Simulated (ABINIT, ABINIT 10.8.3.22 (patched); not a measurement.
## LiCl (Fm-3m): one start, several treatments of the self-energy

Wanted: the gap of LiCl (Fm-3m) under several approximations, with cost.

Calculated with ABINIT 10.8.3.22 (patched build); LDA and many-body steps on it, plane waves.

The database entry behind the starting cell differs from later determinations by our own check (0.1 to 0.3 % short, probably kX units), so it need not match the best structure at ambient conditions.

**1. Starting point**

It takes space group Fm-3m (No. 225, cubic). Conventional cell: a = 5.130 Å, b = 5.130 Å, c = 5.130 Å, α = 90.00°, β = 90.00°, γ = 90.00°. Li has 6 Cl at 2.56 Å nearest. Cl has 6 Li at 2.56 Å nearest. Farther neighbours and most contacts between anions are not listed.

The cell and positions come from the Crystallography Open Database and are kept as given unless a step says otherwise.

**2. Empty states on the mesh, 4×4×4 mesh, 83 bands**

This step: ABINIT 10.8.3.22 (patched build); DFT, LDA, plane waves, norm-conserving pseudopotentials.

The sums over transitions need many empty states on a uniform mesh; this step solves for them.

The input, run.abi:

```
acell 3*1.0 Angstrom
rprim 
  0.000000000000 2.564770000000 2.564770000000
  2.564770000000 0.000000000000 2.564770000000
  2.564770000000 2.564770000000 -0.000000000000
ntypat 2
znucl 3 17
natom 2
typat 1 2
xred 
  0.000000000000 0.000000000000 0.000000000000
  0.500000000000 0.500000000000 0.500000000000
pp_dirpath "pseudos"
pseudos "Li.upf, Cl.upf"
ecut 33
ngkpt 4 4 4
nshiftk 1
shiftk 0 0 0
kptopt 1
chksymbreak 0
iscf -2
irdden 1
istwfk *1
nband 83
nbdbuf 6
tolwfr 1e-09
nstep 60
prtvol 0
indata_prefix "in"
outdata_prefix "out"
tmpdata_prefix "tmp"
```

The run is started by

```console
> abinit run.abi > log
```

Numbers of over 12 decimals in the logs are rounded to 6 here.

Output:

```text
.Version 10.8.3.22 of ABINIT. v10.8.2 released Aug 2026.

 Symmetries : space group Fm -3 m (#225); Bravais cF (face-center cubic)
[... echo of the input left out ...]
== DATASET  1 ==================================================================
-   mpi_nproc: 1, omp_nthreads: -1 (-1 if OMP is not activated)

--- !DatasetInfo
iteration_state: {dtset: 1, }
dimensions: {natom: 2, nkpt: 8, mband: 83, nsppol: 1, nspinor: 1, nspden: 1, mpw: 2085, }
cutoff_energies: {ecut:  33.0, pawecutdg:  -1.0, }
[...]
2.90173    2.93903    2.93903    2.93903    3.36129    3.36129    3.38296    3.43417
   3.43417    3.43417    3.46727    3.46727    3.46727    3.65820    3.73999    3.74044
   3.74150    3.78209    3.78364
 prteigrs : prtvol=0 or 1, do not print more k-points.

== END DATASET(S) ==============================================================
================================================================================

 -outvars: echo values of variables after computation  --------
            nband          83
             nkpt           8
          spgroup         225
 [... the other variables as echoed above ...]

 Calculation completed.
```

It took 21 s on 1 MPI rank of Arm Neoverse V2, shared host; peak memory 0.08 GiB.

This step gave:

- gap: 5.989 eV
- k of the valence top: 0, 0, 0
- k of the conduction bottom: 0, 0, 0
- least direct gap: 5.989 eV
- k points computed: 8
- lowest point of the top converged band, above the valence top: 88.9358 eV

On this mesh the gap is 5.989 eV.

The density comes from a self-consistent run that is not shown.

**3. Screening, 4×4×4 mesh, 77 bands, screening to 152.4 eV**

The RPA dielectric matrix is built and inverted for each q.

This step: RPA screening on LDA, plane waves, norm-conserving pseudopotentials.

Changes to run.abi since step 2:

```diff
@@ -20,10 +20,11 @@
 chksymbreak 0
-iscf -2
-irdden 1
 istwfk *1
-nband 83
-nbdbuf 6
-tolwfr 1e-09
-nstep 60
-prtvol 0
+occopt 1
+irdwfk 1
+optdriver 3
+nband 77
+ecuteps 5.6
+inclvkb 2
+awtr 1
+symchi 1
 indata_prefix "in"
```

The run is started by

```console
> abinit run.abi > log
```

Output:

```text
.Version 10.8.3.22 of ABINIT. v10.8.2 released Aug 2026.

 Symmetries : space group Fm -3 m (#225); Bravais cF (face-center cubic)
[... echo of the input left out ...]
== DATASET  1 ==================================================================
-   mpi_nproc: 1, omp_nthreads: -1 (-1 if OMP is not activated)

--- !DatasetInfo
iteration_state: {dtset: 1, }
dimensions: {natom: 2, nkpt: 8, mband: 77, nsppol: 1, nspinor: 1, nspden: 1, mpw: 2085, }
cutoff_energies: {ecut:  33.0, pawecutdg:  -1.0, }
electrons: {nelect:   1.00000000E+01, charge:   0.00000000E+00, occopt:   1.00000000E+00, tsmear:   1.00000000E-02, }

 SCREENING: Calculation of the susceptibility and dielectric matrices

 Based on a program developped by R.W. Godby, V. Olevano, G. Onida, and L. Reining.
 Incorporated in ABINIT by V. Olevano, G.-M. Rignanese, and M. Torrent.
.Using double precision arithmetic ; gwpc =  8

[... cell and pseudopotentials left out ...]
--------------------------------------------------------------------------------

 ==== K-mesh for the wavefunctions ====
 Number of points in the irreducible wedge :     8
[... list of points left out ...]
 Together with 48 symmetry operations and time-reversal symmetry
 yields    64 points in the full Brillouin Zone.

 ==== Q-mesh for the screening function ====
 Number of points in the irreducible wedge :     8
[... list of points left out ...]
 Together with 48 symmetry operations and time-reversal symmetry
 yields    64 points in the full Brillouin Zone.

 setmesh: FFT mesh size selected  =    25x   25x   25
          total number of points  =        15625

 vcoul_init : cutoff-mode = AUXILIARY_FUNCTION
 q-points for optical limit:   1
     1)      0.000010    0.000020    0.000030

- screening: taking advantage of time-reversal symmetry
- Maximum band index for partially occupied states nbvw = 5
- Remaining bands to be divided among processors   nbcw = 72
- Number of bands treated by each node ~72

 Number of electrons calculated from density =   10.0000; Expected =   10.0000
 average of density, n =  0.043917
 r_s =    1.7583
 omega_plasma =   20.2148 [eV]

 calculating chi0 at frequencies [eV] :
  1    0.000000E+00    0.000000E+00
  2    0.000000E+00    2.021481E+01

--------------------------------------------------------------------------------
  q-point number  1        q = ( 0.000000, 0.000000, 0.000000) [r.l.u.]
--------------------------------------------------------------------------------
[... chi0 elements left out ...]
 For q-point:  0.000010 0.000020 0.000030
  dielectric constant =   2.9966
  dielectric constant without local fields =   3.5117

  Average fulfillment of the sum rule on Im[epsilon] for q-point    1 :     75.04  [%]
[... wings left out ...]
  q-point number  2        q = ( 0.250000, 0.000000, 0.000000) [r.l.u.]
--------------------------------------------------------------------------------
[... chi0 elements left out ...]
  Average fulfillment of the sum rule on Im[epsilon] for q-point    2 :     82.80  [%]

 [... 6 further q-points ...]
```

Run time: 13 s. Hardware: 1 MPI rank; peak memory 0.23 GiB.

Numbers from this step:

```
ε∞ with local fields, on this mesh, along the program's q direction : 2.997
the same without local fields                                       : 3.512
plasma frequency                                                    : 20.21 eV
plane waves in the screening matrix                                 : 137
```

Local fields lower ε∞ by 15 %. On a Γ-centred mesh this coarse the value itself is usually too large, while a short band sum pulls it down.

**4. G0W0, Godby-Needs plasmon pole**

The self-energy is evaluated for the states that the input lists, and the levels follow from it, in one-shot runs by the linearised quasiparticle equation.

This step: G0W0 on LDA, plane waves, norm-conserving pseudopotentials.

Changes to run.abi since step 3:

```diff
@@ -23,8 +23,15 @@
 irdwfk 1
-optdriver 3
+optdriver 4
 nband 77
+gwcalctyp 0
+ecutsigx 33
+symsigma 1
+nkptgw 1
+kptgw 
+  0.0000000000 0.0000000000 0.0000000000
+bdgw 
+  3 9
 ecuteps 5.6
-inclvkb 2
-awtr 1
-symchi 1
+irdscr 1
+ppmodel 1
 indata_prefix "in"
```

The run is started by

```console
> abinit run.abi > log
```

Output:

```text
.Version 10.8.3.22 of ABINIT. v10.8.2 released Aug 2026.

 Symmetries : space group Fm -3 m (#225); Bravais cF (face-center cubic)
[... echo of the input left out ...]
== DATASET  1 ==================================================================
-   mpi_nproc: 1, omp_nthreads: -1 (-1 if OMP is not activated)

--- !DatasetInfo
iteration_state: {dtset: 1, }
dimensions: {natom: 2, nkpt: 8, mband: 77, nsppol: 1, nspinor: 1, nspden: 1, mpw: 2085, }
cutoff_energies: {ecut:  33.0, pawecutdg:  -1.0, }
electrons: {nelect:   1.00000000E+01, charge:   0.00000000E+00, occopt:   1.00000000E+00, tsmear:   1.00000000E-02, }

 SIGMA: Calculation of the GW corrections

 Based on a program developped by R.W. Godby, V. Olevano, G. Onida, and L. Reining.
 Incorporated in ABINIT by V. Olevano, G.-M. Rignanese, and M. Torrent.
.Using double precision arithmetic ; gwpc =  8

[... cell and pseudopotentials left out ...]
--------------------------------------------------------------------------------

 ==== K-mesh for the wavefunctions ====
 Number of points in the irreducible wedge :     8
[... list of points left out ...]
 Together with 48 symmetry operations and time-reversal symmetry
 yields    64 points in the full Brillouin Zone.

 ==== Q-mesh for screening function ====
 Number of points in the irreducible wedge :     8
[... list of points left out ...]
 Together with 48 symmetry operations and time-reversal symmetry
 yields    64 points in the full Brillouin Zone.

 vcoul_init : cutoff-mode = AUXILIARY_FUNCTION
 q-points for optical limit:   1
     1)      0.000010    0.000020    0.000030
 setmesh: FFT mesh size selected  =    36x   36x   36
          total number of points  =        46656

 Number of electrons calculated from density =   10.0000; Expected =   10.0000
 average of density, n =  0.043917
 r_s =    1.7583
 omega_plasma =   20.2148 [eV]

 === KS Band Gaps ===
  >>>> For spin  1
   Minimum direct gap =   5.9890 [eV], located at k-point      :   0.0000  0.0000  0.0000
   Fundamental gap    =   5.9890 [eV], Top of valence bands at :   0.0000  0.0000  0.0000
                                       Bottom of conduction at :   0.0000  0.0000  0.0000
 SIGMA fundamental parameters:
 PLASMON POLE MODEL  1
 number of plane-waves for SigmaX                 2085
 number of plane-waves for SigmaC and W            137
 number of plane-waves for wavefunctions          2085
 number of bands                                    77
 number of independent spin polarizations            1
 number of spinorial components                      1
 number of k-points in IBZ                           8
 number of q-points in IBZ                           8
 number of symmetry operations                      48
 number of k-points in BZ                           64
 number of q-points in BZ                           64
 number of frequencies for dSigma/dE                 9
 frequency step for dSigma/dE [eV]                0.25
 number of omega for Sigma on real axis              0
 max omega for Sigma on real axis  [eV]           0.00
 zcut for avoiding poles [eV]                     0.10

 EPSILON^-1 parameters (SCR file):
 dimension of the eps^-1 matrix on file            137
 dimension of the eps^-1 matrix used               137
 number of plane-waves for wavefunctions          2085
 number of bands                                    77
 number of q-points in IBZ                           8
 number of frequencies                               2
 number of real frequencies                          1
 number of imag frequencies                          1

 matrix elements of self-energy operator (all in [eV])

 Perturbative Calculation

--- !SelfEnergy_ee
iteration_state: {dtset: 1, }
kpoint     : [   0.000,    0.000,    0.000, ]
spin       : 1
KS_gap     :    5.989
QP_gap     :    8.896
Delta_QP_KS:    2.907
data: !SigmaeeData |
     Band     E0 <VxcDFT>   SigX SigC(E0)      Z dSigC/dE  Sig(E)    E-E0       E
        3   0.082 -14.528 -18.906   2.176   0.801  -0.249 -16.291  -1.763  -1.680
        4   0.082 -14.528 -18.906   2.176   0.801  -0.249 -16.291  -1.763  -1.680
        5   0.082 -14.528 -18.906   2.176   0.801  -0.249 -16.291  -1.763  -1.680
        6   6.071  -9.728  -4.830  -3.540   0.842  -0.187  -8.584   1.144   7.215
        7  11.664  -9.876  -4.327  -3.766   0.832  -0.202  -8.393   1.482  13.147
        8  11.664  -9.876  -4.327  -3.766   0.832  -0.202  -8.393   1.482  13.147
        9  11.664  -9.876  -4.327  -3.766   0.832  -0.202  -8.393   1.482  13.147

== END DATASET(S) ==============================================================
================================================================================

 -outvars: echo values of variables after computation  --------
           etotal      0.0000000000E+00
            nband          77
             nkpt           8
          spgroup         225
 [... the other variables as echoed above ...]

 Calculation completed.
```

Elapsed: 4.8 s, on 1 MPI rank; peak memory 0.24 GiB.

Numbers from this step:

```
G0W0 gap on the points computed              : 8.895 eV
starting gap on the mesh                     : 5.989 eV
k of the valence top                         : 0, 0, 0
k of the conduction bottom                   : 0, 0, 0
Z at the valence top                         : 0.801
Z at the conduction bottom                   : 0.842
least direct G0W0 gap on the computed points : 8.895 eV
```

The gap on the mesh goes from 5.99 eV to 8.89 eV, a correction of +2.91 eV.

**5. G0W0, Hybertsen-Louie plasmon pole**

Changes to run.abi since step 4:

```diff
@@ -35,3 +35,3 @@
 irdscr 1
-ppmodel 1
+ppmodel 2
 indata_prefix "in"
```

The run is started by

```console
> abinit run.abi > log
```

Output:

```text
.Version 10.8.3.22 of ABINIT. v10.8.2 released Aug 2026.

 Symmetries : space group Fm -3 m (#225); Bravais cF (face-center cubic)
[... echo of the input left out ...]
== DATASET  1 ==================================================================
-   mpi_nproc: 1, omp_nthreads: -1 (-1 if OMP is not activated)

--- !DatasetInfo
iteration_state: {dtset: 1, }
dimensions: {natom: 2, nkpt: 8, mband: 77, nsppol: 1, nspinor: 1, nspden: 1, mpw: 2085, }
cutoff_energies: {ecut:  33.0, pawecutdg:  -1.0, }
electrons: {nelect:   1.00000000E+01, charge:   0.00000000E+00, occopt:   1.00000000E+00, tsmear:   1.00000000E-02, }

 SIGMA: Calculation of the GW corrections

 Based on a program developped by R.W. Godby, V. Olevano, G. Onida, and L. Reining.
 Incorporated in ABINIT by V. Olevano, G.-M. Rignanese, and M. Torrent.
.Using double precision arithmetic ; gwpc =  8

[... cell and pseudopotentials left out ...]
--------------------------------------------------------------------------------

 ==== K-mesh for the wavefunctions ====
 Number of points in the irreducible wedge :     8
[... list of points left out ...]
 Together with 48 symmetry operations and time-reversal symmetry
 yields    64 points in the full Brillouin Zone.

 ==== Q-mesh for screening function ====
 Number of points in the irreducible wedge :     8
[... list of points left out ...]
 Together with 48 symmetry operations and time-reversal symmetry
 yields    64 points in the full Brillouin Zone.

 vcoul_init : cutoff-mode = AUXILIARY_FUNCTION
 q-points for optical limit:   1
     1)      0.000010    0.000020    0.000030
 setmesh: FFT mesh size selected  =    36x   36x   36
          total number of points  =        46656

 Number of electrons calculated from density =   10.0000; Expected =   10.0000
[...]
number of q-points in BZ                           64
 number of frequencies for dSigma/dE                 9
 frequency step for dSigma/dE [eV]                0.25
 number of omega for Sigma on real axis              0
 max omega for Sigma on real axis  [eV]           0.00
 zcut for avoiding poles [eV]                     0.10

 EPSILON^-1 parameters (SCR file):
 dimension of the eps^-1 matrix on file            137
 dimension of the eps^-1 matrix used               137
 number of plane-waves for wavefunctions          2085
 number of bands                                    77
 number of q-points in IBZ                           8
 number of frequencies                               2
 number of real frequencies                          1
 number of imag frequencies                          1

 matrix elements of self-energy operator (all in [eV])

 Perturbative Calculation

--- !SelfEnergy_ee
iteration_state: {dtset: 1, }
kpoint     : [   0.000,    0.000,    0.000, ]
spin       : 1
KS_gap     :    5.989
QP_gap     :    9.095
Delta_QP_KS:    3.106
data: !SigmaeeData |
     Band     E0 <VxcDFT>   SigX SigC(E0)      Z dSigC/dE  Sig(E)    E-E0       E
        3   0.082 -14.528 -18.906   1.855   0.836  -0.197 -16.636  -2.108  -2.026
        4   0.082 -14.528 -18.906   1.855   0.836  -0.197 -16.636  -2.108  -2.026
        5   0.082 -14.528 -18.906   1.855   0.836  -0.197 -16.636  -2.108  -2.026
        6   6.071  -9.728  -4.830  -3.753   0.871  -0.148  -8.730   0.998   7.069
        7  11.664  -9.876  -4.327  -3.937   0.869  -0.151  -8.475   1.401  13.065
        8  11.664  -9.876  -4.327  -3.937   0.869  -0.151  -8.475   1.401  13.065
        9  11.664  -9.876  -4.327  -3.937   0.869  -0.151  -8.475   1.401  13.065

== END DATASET(S) ==============================================================
================================================================================

 -outvars: echo values of variables after computation  --------
           etotal      0.0000000000E+00
            nband          77
             nkpt           8
          spgroup         225
 [... the other variables as echoed above ...]

 Calculation completed.
```

Run time: 4.7 s. Hardware: 1 MPI rank; peak memory 0.24 GiB.

Numbers from this step:

```yaml
g0w0_gap_on_the_points_computed: 9.095 eV
starting_gap_on_the_mesh: 5.989 eV
k_of_the_valence_top: 0, 0, 0
k_of_the_conduction_bottom: 0, 0, 0
z_at_the_valence_top: 0.836
z_at_the_conduction_bottom: 0.871
least_direct_g0w0_gap_on_the_computed_points: 9.095 eV
```

Against G0W0 in ABINIT (4×4×4 mesh, 77 bands, screening to 152.4 eV, Godby-Needs plasmon pole), the gap moves by +0.200 eV.

**6. G0W0, von der Linden-Horsch plasmon pole**

Changes to run.abi since step 5:

```diff
@@ -35,3 +35,3 @@
 irdscr 1
-ppmodel 2
+ppmodel 3
 indata_prefix "in"
```

The run is started by

```console
> abinit run.abi > log
```

Output:

```text
.Version 10.8.3.22 of ABINIT. v10.8.2 released Aug 2026.

 Symmetries : space group Fm -3 m (#225); Bravais cF (face-center cubic)
[... echo of the input left out ...]
== DATASET  1 ==================================================================
-   mpi_nproc: 1, omp_nthreads: -1 (-1 if OMP is not activated)

--- !DatasetInfo
iteration_state: {dtset: 1, }
dimensions: {natom: 2, nkpt: 8, mband: 77, nsppol: 1, nspinor: 1, nspden: 1, mpw: 2085, }
cutoff_energies: {ecut:  33.0, pawecutdg:  -1.0, }
[...]
7  11.664  -9.876  -4.327  -4.050   0.887  -0.127  -8.546   1.329  12.994
        8  11.664  -9.876  -4.327  -4.050   0.887  -0.127  -8.546   1.329  12.994
        9  11.664  -9.876  -4.327  -4.050   0.887  -0.127  -8.546   1.329  12.994

== END DATASET(S) ==============================================================
================================================================================

 -outvars: echo values of variables after computation  --------
           etotal      0.0000000000E+00
            nband          77
             nkpt           8
          spgroup         225
 [... the other variables as echoed above ...]

 Calculation completed.
```

The job ended after 2.9 s (1 MPI rank; peak memory 0.24 GiB).

This step gave:

* G0W0 gap on the points computed: 9.074 eV
* starting gap on the mesh: 5.989 eV
* k of the valence top: 0, 0, 0
* k of the conduction bottom: 0, 0, 0
* least direct G0W0 gap on the computed points: 9.074 eV

Against G0W0 in ABINIT (4×4×4 mesh, 77 bands, screening to 152.4 eV, Godby-Needs plasmon pole), the gap moves by +0.179 eV.

**7. G0W0, Engel-Farid plasmon pole**

Changes to run.abi since step 6:

```diff
@@ -35,3 +35,3 @@
 irdscr 1
-ppmodel 3
+ppmodel 4
 indata_prefix "in"
```

The run is started by

```console
> abinit run.abi > log
```

Output:

```text
.Version 10.8.3.22 of ABINIT. v10.8.2 released Aug 2026.

 Symmetries : space group Fm -3 m (#225); Bravais cF (face-center cubic)
[... echo of the input left out ...]
== DATASET  1 ==================================================================
-   mpi_nproc: 1, omp_nthreads: -1 (-1 if OMP is not activated)

--- !DatasetInfo
iteration_state: {dtset: 1, }
dimensions: {natom: 2, nkpt: 8, mband: 77, nsppol: 1, nspinor: 1, nspden: 1, mpw: 2085, }
cutoff_energies: {ecut:  33.0, pawecutdg:  -1.0, }
[...]
7  11.664  -9.876  -4.327  -3.863   0.849  -0.178  -8.445   1.430  13.095
        8  11.664  -9.876  -4.327  -3.863   0.849  -0.178  -8.445   1.430  13.095
        9  11.664  -9.876  -4.327  -3.863   0.849  -0.178  -8.445   1.430  13.095

== END DATASET(S) ==============================================================
================================================================================

 -outvars: echo values of variables after computation  --------
           etotal      0.0000000000E+00
            nband          77
             nkpt           8
          spgroup         225
 [... the other variables as echoed above ...]

 Calculation completed.
```

The job ended after 2.7 s (1 MPI rank; peak memory 0.24 GiB).

This step gave:

```
G0W0 gap on the points computed              : 9.019 eV
starting gap on the mesh                     : 5.989 eV
k of the valence top                         : 0, 0, 0
k of the conduction bottom                   : 0, 0, 0
least direct G0W0 gap on the computed points : 9.019 eV
```

Against G0W0 in ABINIT (4×4×4 mesh, 77 bands, screening to 152.4 eV, Godby-Needs plasmon pole), the gap moves by +0.124 eV.

(Part 1 of 2 ends here.)

[Paths, hosts, dates, memory and timing lines, banners, echoed tables and standing remarks are left out of the program output.]

[Logs are printed without paths, hosts, clocks, repeated set-up lines and the standing remarks that a program may print on its own settings, such as how far it seeks lower states.]

[Runs of the session that timed out or met a known fault of the program may be left out.]

[Hosts, paths, dates, database ids (printed as entryN), source tags and the programs' standing remarks are cut or masked in the printed files.]

[G0W0 gaps are taken among the corrected bands and points alone; a level outside them can change the order at an edge.]

[Where the unnamed code stands beside ABINIT at settings called matched, ABINIT's density can come from a denser mesh and the files from another edition; pairs whose starting gaps differed by over 0.03 eV were left out, so agreement reads better than it is.]
